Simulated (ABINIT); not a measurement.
# CsPbBr3 (Pm-3m): a self-consistent loop beyond G0W0, cycle by cycle, part 2 of 3

How far does self-consistency move the gap of CsPbBr3 (Pm-3m)?

ABINIT 10.8.3; PBE and many-body steps on it, plane waves. Known limits of the many-body steps: not at the basis limit; no spin-orbit coupling; coarse k mesh.

So far. Step 5 (evGW0, cycle 1): Against G0W0 in ABINIT (2×2×2 mesh, 235 bands, screening to 130.6 eV, Godby-Needs plasmon pole), the gap moves by +0.410 eV. This first cycle still uses the starting levels; it takes the full correction, at all points of the mesh, and its linearised value is 3.395 eV. Step 6 (evGW0, cycle 2): Against the cycle before, the gap moves by −0.162 eV.

## (7) evGW0, cycle 3

Level of this step: evGW0 on PBE, plane waves, norm-conserving pseudopotentials (ABINIT).

run.abi

```
acell 3*1.0 Angstrom
rprim 
  5.948630820000 0.000000000000 0.000000000000
  0.000000000000 5.948630820000 0.000000000000
  0.000000000000 0.000000000000 5.948630820000
ntypat 3
znucl 55 82 35
natom 5
typat 1 2 3 3 3
xred 
  0.000000000000 0.000000000000 0.000000000000
  0.500000000000 0.500000000000 0.500000000000
  0.500000000000 0.500000000000 0.000000000000
  0.500000000000 0.000000000000 0.500000000000
  0.000000000000 0.500000000000 0.500000000000
pp_dirpath "pseudos"
pseudos "Cs.upf, Pb.upf, Br.upf"
ecut 34
ngkpt 2 2 2
nshiftk 1
shiftk 0 0 0
kptopt 1
chksymbreak 0
istwfk *1
occopt 1
irdwfk 1
optdriver 4
nband 235
gwcalctyp 10
ecutsigx 34
symsigma 1
nkptgw 4
kptgw 
  0.0000000000 0.0000000000 0.0000000000
  0.5000000000 0.0000000000 0.0000000000
  0.5000000000 0.5000000000 0.0000000000
  0.5000000000 0.5000000000 0.5000000000
bdgw 
  29 68
  29 68
  29 68
  29 68
ecuteps 4.8
irdscr 1
ppmodel 1
irdqps 1
indata_prefix "in"
outdata_prefix "out"
tmpdata_prefix "tmp"
```

Run with:

```
OMP_NUM_THREADS=1 mpirun -n 4 abinit run.abi > log
```

The program printed:

```text
.Version 10.8.3 of ABINIT. v10.8.2 released Aug 2026.

 Symmetries : space group Pm -3 m (#221); Bravais cP (primitive cubic)
[... echo of the input left out ...]
== DATASET  1 ==================================================================
-   mpi_nproc: 4, omp_nthreads: 1 (-1 if OMP is not activated)

--- !DatasetInfo
iteration_state: {dtset: 1, }
dimensions: {natom: 5, nkpt: 4, mband: 235, nsppol: 1, nspinor: 1, nspden: 1, mpw: 13512, }
cutoff_energies: {ecut:  34.0, pawecutdg:  -1.0, }
[...]
.  kptgw no:  2; Maximum DeltaE = (  -0.007  -0.000) for band index: 40
.  kptgw no:  3; Maximum DeltaE = (  -0.007   0.000) for band index: 40
.  kptgw no:  4; Maximum DeltaE = (  -0.011  -0.000) for band index: 36

== END DATASET(S) ==============================================================
================================================================================

 -outvars: echo values of variables after computation  --------
           etotal      0.0000000000E+00
            nband         235
             nkpt           4
          spgroup         221
 [... the other variables as echoed above ...]

 Calculation completed.
```

The job ended after 21 min (4 MPI ranks of Arm Neoverse V1, shared host; peak memory 4.6 GiB; 83 min of CPU time).

Numbers from this step:

| Item | Value |
| --- | --- |
| quasiparticle gap on the mesh | 3.655 eV |
| gap of the density functional on the mesh | 1.690 eV |
| k of the valence top | 0.5, 0.5, 0.5 |
| k of the conduction bottom | 0.5, 0.5, 0.5 |
| least direct quasiparticle gap on the computed points | 3.655 eV |

Against the cycle before, the gap moves by +0.012 eV.

## (8) evGW0, cycle 4

run.abi is that of step 7.

The program printed:

```text
.Version 10.8.3 of ABINIT. v10.8.2 released Aug 2026.

 Symmetries : space group Pm -3 m (#221); Bravais cP (primitive cubic)
[... echo of the input left out ...]
== DATASET  1 ==================================================================
-   mpi_nproc: 4, omp_nthreads: 1 (-1 if OMP is not activated)

--- !DatasetInfo
iteration_state: {dtset: 1, }
dimensions: {natom: 5, nkpt: 4, mband: 235, nsppol: 1, nspinor: 1, nspden: 1, mpw: 13512, }
cutoff_energies: {ecut:  34.0, pawecutdg:  -1.0, }
[...]
.  kptgw no:  2; Maximum DeltaE = (   0.001  -0.000) for band index: 40
.  kptgw no:  3; Maximum DeltaE = (   0.000   0.000) for band index: 35
.  kptgw no:  4; Maximum DeltaE = (   0.001   0.000) for band index: 36

== END DATASET(S) ==============================================================
================================================================================

 -outvars: echo values of variables after computation  --------
           etotal      0.0000000000E+00
            nband         235
             nkpt           4
          spgroup         221
 [... the other variables as echoed above ...]

 Calculation completed.
```

Wall time 21 min (4 MPI ranks); peak memory 4.6 GiB; 82 min of CPU time.

Numbers from this step:

| Item | Value |
| --- | --- |
| quasiparticle gap on the mesh | 3.654 eV |
| gap of the density functional on the mesh | 1.690 eV |
| k of the valence top | 0.5, 0.5, 0.5 |
| k of the conduction bottom | 0.5, 0.5, 0.5 |
| least direct quasiparticle gap on the computed points | 3.654 eV |

Against the cycle before, the gap moves by −0.001 eV.

## (9) Screening, 2×2×2 mesh, 235 bands, screening to 130.6 eV

This step: RPA screening on PBE, plane waves, norm-conserving pseudopotentials.

run.abi: that of step 8 with these lines changed.

```diff
@@ -26,22 +26,13 @@
 irdwfk 1
-optdriver 4
+optdriver 3
 nband 235
+ecuteps 4.8
+inclvkb 2
+awtr 1
+symchi 1
 gwcalctyp 10
-ecutsigx 34
-symsigma 1
-nkptgw 4
-kptgw 
-  0.0000000000 0.0000000000 0.0000000000
-  0.5000000000 0.0000000000 0.0000000000
-  0.5000000000 0.5000000000 0.0000000000
-  0.5000000000 0.5000000000 0.5000000000
-bdgw 
-  29 68
-  29 68
-  29 68
-  29 68
-ecuteps 4.8
-irdscr 1
-ppmodel 1
-irdqps 1
+mbpt_sciss 2.119 eV
+nqptdm 1
+qptdm 
+  0 0 0
 indata_prefix "in"
```

The program printed:

```text
.Version 10.8.3 of ABINIT. v10.8.2 released Aug 2026.

 Symmetries : space group Pm -3 m (#221); Bravais cP (primitive cubic)
[... echo of the input left out ...]
== DATASET  1 ==================================================================
-   mpi_nproc: 4, omp_nthreads: 1 (-1 if OMP is not activated)

--- !DatasetInfo
iteration_state: {dtset: 1, }
dimensions: {natom: 5, nkpt: 4, mband: 235, nsppol: 1, nspinor: 1, nspden: 1, mpw: 13512, }
cutoff_energies: {ecut:  34.0, pawecutdg:  -1.0, }
electrons: {nelect:   8.20000000E+01, charge:   0.00000000E+00, occopt:   1.00000000E+00, tsmear:   1.00000000E-02, }

 SCREENING: Calculation of the susceptibility and dielectric matrices

 Based on a program developped by R.W. Godby, V. Olevano, G. Onida, and L. Reining.
 Incorporated in ABINIT by V. Olevano, G.-M. Rignanese, and M. Torrent.
.Using double precision arithmetic ; gwpc =  8

[... cell and pseudopotentials left out ...]
--------------------------------------------------------------------------------

 ==== K-mesh for the wavefunctions ====
 Number of points in the irreducible wedge :     4
[... list of points left out ...]
 Together with 48 symmetry operations and time-reversal symmetry
 yields     8 points in the full Brillouin Zone.

 ==== Q-mesh for the screening function ====
 Number of points in the irreducible wedge :     4
[... list of points left out ...]
 Together with 48 symmetry operations and time-reversal symmetry
 yields     8 points in the full Brillouin Zone.

 setmesh: FFT mesh size selected  =    45x   45x   45
          total number of points  =        91125

 vcoul_init : cutoff-mode = AUXILIARY_FUNCTION
 q-points for optical limit:   1
     1)      0.000010    0.000020    0.000030

 Dielectric matrix will be calculated only for some
 selected q points provided by the user through the input variables
 nqptdm and qptdm

- screening: taking advantage of time-reversal symmetry
- Maximum band index for partially occupied states nbvw = 41
- Remaining bands to be divided among processors   nbcw = 194
- Number of bands treated by each node ~48

 rdqps: reading QP wavefunctions of the previous step
        looking for file in_QPS
 file not found, 1st iteration initialized with KS eigenelements

 screening : performing a first self-consistency
 update of the energies in W by a scissor operator
 applying a scissor operator of [eV] :   2.119

 Number of electrons calculated from density =   82.0000; Expected =   82.0000
 average of density, n =  0.057725
 r_s =    1.6051
 omega_plasma =   23.1760 [eV]

 calculating chi0 at frequencies [eV] :
  1    0.000000E+00    0.000000E+00
  2    0.000000E+00    2.317601E+01

--------------------------------------------------------------------------------
  q-point number  1        q = ( 0.000000, 0.000000, 0.000000) [r.l.u.]
--------------------------------------------------------------------------------
[... chi0 elements left out ...]
 For q-point:  0.000010 0.000020 0.000030
  dielectric constant =   5.8625
  dielectric constant without local fields =   6.4967

  Average fulfillment of the sum rule on Im[epsilon] for q-point    1 :     58.56  [%]
[... wings left out ...]
== END DATASET(S) ==============================================================
================================================================================

 -outvars: echo values of variables after computation  --------
           etotal      0.0000000000E+00
            nband         235
             nkpt           4
          spgroup         221
 [... the other variables as echoed above ...]

 Calculation completed.
```

Run time: 2.1 min. Hardware: 4 MPI ranks; peak memory 3.3 GiB.

Numbers from this step:

```yaml
eps_infinity_with_local_fields_on_this_mesh_along_the_program_s_q_direction: 5.862
the_same_without_local_fields: 6.497
plasma_frequency: 23.18 eV
plane_waves_in_the_screening_matrix: 739
```

This screening uses the functional's bands under a rigid shift, the mean opening of the cycle before.

## (10) Screening, 2×2×2 mesh, 235 bands, screening to 130.6 eV

This step: RPA screening on PBE from quasiparticle energies, plane waves, norm-conserving pseudopotentials.

run.abi: that of step 9 with these lines changed.

```diff
@@ -32,7 +32,9 @@
 symchi 1
+irdqps 1
 gwcalctyp 10
-mbpt_sciss 2.119 eV
-nqptdm 1
+nqptdm 3
 qptdm 
-  0 0 0
+  0.5000000000 0.0000000000 0.0000000000
+  0.5000000000 0.5000000000 0.0000000000
+  0.5000000000 0.5000000000 0.5000000000
 indata_prefix "in"
```

mrgscr.stdin

```
2
merged
q0_SCR
out_SCR
1
```

Run with:

```
OMP_NUM_THREADS=1 mpirun -n 4 abinit run.abi > log; mrgscr < mrgscr.stdin
```

The program printed:

```text
.Version 10.8.3 of ABINIT. v10.8.2 released Aug 2026.

 Symmetries : space group Pm -3 m (#221); Bravais cP (primitive cubic)
[... echo of the input left out ...]
== DATASET  1 ==================================================================
-   mpi_nproc: 4, omp_nthreads: 1 (-1 if OMP is not activated)

--- !DatasetInfo
iteration_state: {dtset: 1, }
dimensions: {natom: 5, nkpt: 4, mband: 235, nsppol: 1, nspinor: 1, nspden: 1, mpw: 13512, }
cutoff_energies: {ecut:  34.0, pawecutdg:  -1.0, }
[...]
q-point number  1        q = ( 0.500000, 0.000000, 0.000000) [r.l.u.]
--------------------------------------------------------------------------------
[... chi0 elements left out ...]
  Average fulfillment of the sum rule on Im[epsilon] for q-point    2 :     63.91  [%]

--------------------------------------------------------------------------------
  q-point number  2        q = ( 0.500000, 0.500000, 0.000000) [r.l.u.]
--------------------------------------------------------------------------------
[... chi0 elements left out ...]
  Average fulfillment of the sum rule on Im[epsilon] for q-point    3 :     62.24  [%]

 [... 1 further q-points ...]
```

It took 90 s on 4 MPI ranks; peak memory 2.8 GiB; 6 min of CPU time.

Numbers from this step:

```yaml
plasma_frequency: 23.18 eV
plane_waves_in_the_screening_matrix: 739
```

This screening reads the quasiparticle levels of the cycle before.

## (11) evGW, cycle 1

This step: evGW on PBE, plane waves, norm-conserving pseudopotentials.

run.abi: that of step 10 with these lines changed.

```diff
@@ -26,12 +26,10 @@
 irdwfk 1
-optdriver 3
+optdriver 4
 nband 235
-ecuteps 4.8
-inclvkb 2
-awtr 1
-symchi 1
-irdqps 1
 gwcalctyp 10
-nqptdm 3
-qptdm 
+ecutsigx 34
+symsigma 1
+nkptgw 4
+kptgw 
+  0.0000000000 0.0000000000 0.0000000000
   0.5000000000 0.0000000000 0.0000000000
@@ -39,2 +37,11 @@
   0.5000000000 0.5000000000 0.5000000000
+bdgw 
+  29 68
+  29 68
+  29 68
+  29 68
+ecuteps 4.8
+irdscr 1
+ppmodel 1
+irdqps 1
 indata_prefix "in"
```

Run with:

```
OMP_NUM_THREADS=1 mpirun -n 4 abinit run.abi > log
```

The program printed:

```text
.Version 10.8.3 of ABINIT. v10.8.2 released Aug 2026.

 Symmetries : space group Pm -3 m (#221); Bravais cP (primitive cubic)
[... echo of the input left out ...]
== DATASET  1 ==================================================================
-   mpi_nproc: 4, omp_nthreads: 1 (-1 if OMP is not activated)

--- !DatasetInfo
iteration_state: {dtset: 1, }
dimensions: {natom: 5, nkpt: 4, mband: 235, nsppol: 1, nspinor: 1, nspden: 1, mpw: 13512, }
cutoff_energies: {ecut:  34.0, pawecutdg:  -1.0, }
[...]
.  kptgw no:  2; Maximum DeltaE = (  -0.206   0.001) for band index: 31
.  kptgw no:  3; Maximum DeltaE = (   0.204  -0.000) for band index:  4
.  kptgw no:  4; Maximum DeltaE = (  -0.235   0.000) for band index: 36

== END DATASET(S) ==============================================================
================================================================================

 -outvars: echo values of variables after computation  --------
           etotal      0.0000000000E+00
            nband         235
             nkpt           4
          spgroup         221
 [... the other variables as echoed above ...]

 Calculation completed.
```

Elapsed: 21 min, on 4 MPI ranks; peak memory 4.6 GiB; 83 min of CPU time.

This step gave:

- quasiparticle gap on the mesh: 4.085 eV
- gap of the density functional on the mesh: 1.690 eV
- k of the valence top: 0.5, 0.5, 0.5
- k of the conduction bottom: 0.5, 0.5, 0.5
- least direct quasiparticle gap on the computed points: 4.085 eV

Against G0W0 in ABINIT (2×2×2 mesh, 235 bands, screening to 130.6 eV, Godby-Needs plasmon pole), the gap moves by +0.690 eV.

## (12) Screening, 2×2×2 mesh, 235 bands, screening to 130.6 eV

This step: RPA screening on PBE, plane waves, norm-conserving pseudopotentials.

run.abi: that of step 11 with these lines changed.

```diff
@@ -26,22 +26,13 @@
 irdwfk 1
-optdriver 4
+optdriver 3
 nband 235
+ecuteps 4.8
+inclvkb 2
+awtr 1
+symchi 1
 gwcalctyp 10
-ecutsigx 34
-symsigma 1
-nkptgw 4
-kptgw 
-  0.0000000000 0.0000000000 0.0000000000
-  0.5000000000 0.0000000000 0.0000000000
-  0.5000000000 0.5000000000 0.0000000000
-  0.5000000000 0.5000000000 0.5000000000
-bdgw 
-  29 68
-  29 68
-  29 68
-  29 68
-ecuteps 4.8
-irdscr 1
-ppmodel 1
-irdqps 1
+mbpt_sciss 2.587 eV
+nqptdm 1
+qptdm 
+  0 0 0
 indata_prefix "in"
```

The program printed:

```text
.Version 10.8.3 of ABINIT. v10.8.2 released Aug 2026.

 Symmetries : space group Pm -3 m (#221); Bravais cP (primitive cubic)
[... echo of the input left out ...]
== DATASET  1 ==================================================================
-   mpi_nproc: 4, omp_nthreads: 1 (-1 if OMP is not activated)

--- !DatasetInfo
iteration_state: {dtset: 1, }
dimensions: {natom: 5, nkpt: 4, mband: 235, nsppol: 1, nspinor: 1, nspden: 1, mpw: 13512, }
cutoff_energies: {ecut:  34.0, pawecutdg:  -1.0, }
[...]
[... chi0 elements left out ...]
 For q-point:  0.000010 0.000020 0.000030
  dielectric constant =   5.4997
  dielectric constant without local fields =   6.0766

  Average fulfillment of the sum rule on Im[epsilon] for q-point    1 :     59.50  [%]
[... wings left out ...]
== END DATASET(S) ==============================================================
================================================================================

 -outvars: echo values of variables after computation  --------
           etotal      0.0000000000E+00
            nband         235
             nkpt           4
          spgroup         221
 [... the other variables as echoed above ...]

 Calculation completed.
```

Wall time 2.1 min (4 MPI ranks); peak memory 3.3 GiB; 8.4 min of CPU time.

This step gave:

```yaml
eps_infinity_with_local_fields_on_this_mesh_along_the_program_s_q_direction: 5.500
the_same_without_local_fields: 6.077
plasma_frequency: 23.18 eV
plane_waves_in_the_screening_matrix: 739
```

This screening uses the functional's bands under a rigid shift, the mean opening of the cycle before.

(Continued in part 3 of 3.)

[Paths, hosts, dates, memory and timing lines, banners, echoed tables and standing remarks are left out of the program output.]

[Logs are printed without paths, hosts, clocks, repeated set-up lines and the standing remarks that a program may print on its own settings, such as how far it seeks lower states.]

[Runs of the session that timed out or met a known fault of the program may be left out.]

[Hosts, paths, dates, database ids (printed as entryN), source tags and the programs' standing remarks are cut or masked in the printed files.]

[G0W0 gaps are taken among the corrected bands and points alone; a level outside them can change the order at an edge.]

[Where the unnamed code stands beside ABINIT at settings called matched, ABINIT's density can come from a denser mesh and the files from another edition; pairs whose starting gaps differed by over 0.03 eV were left out, so agreement reads better than it is.]
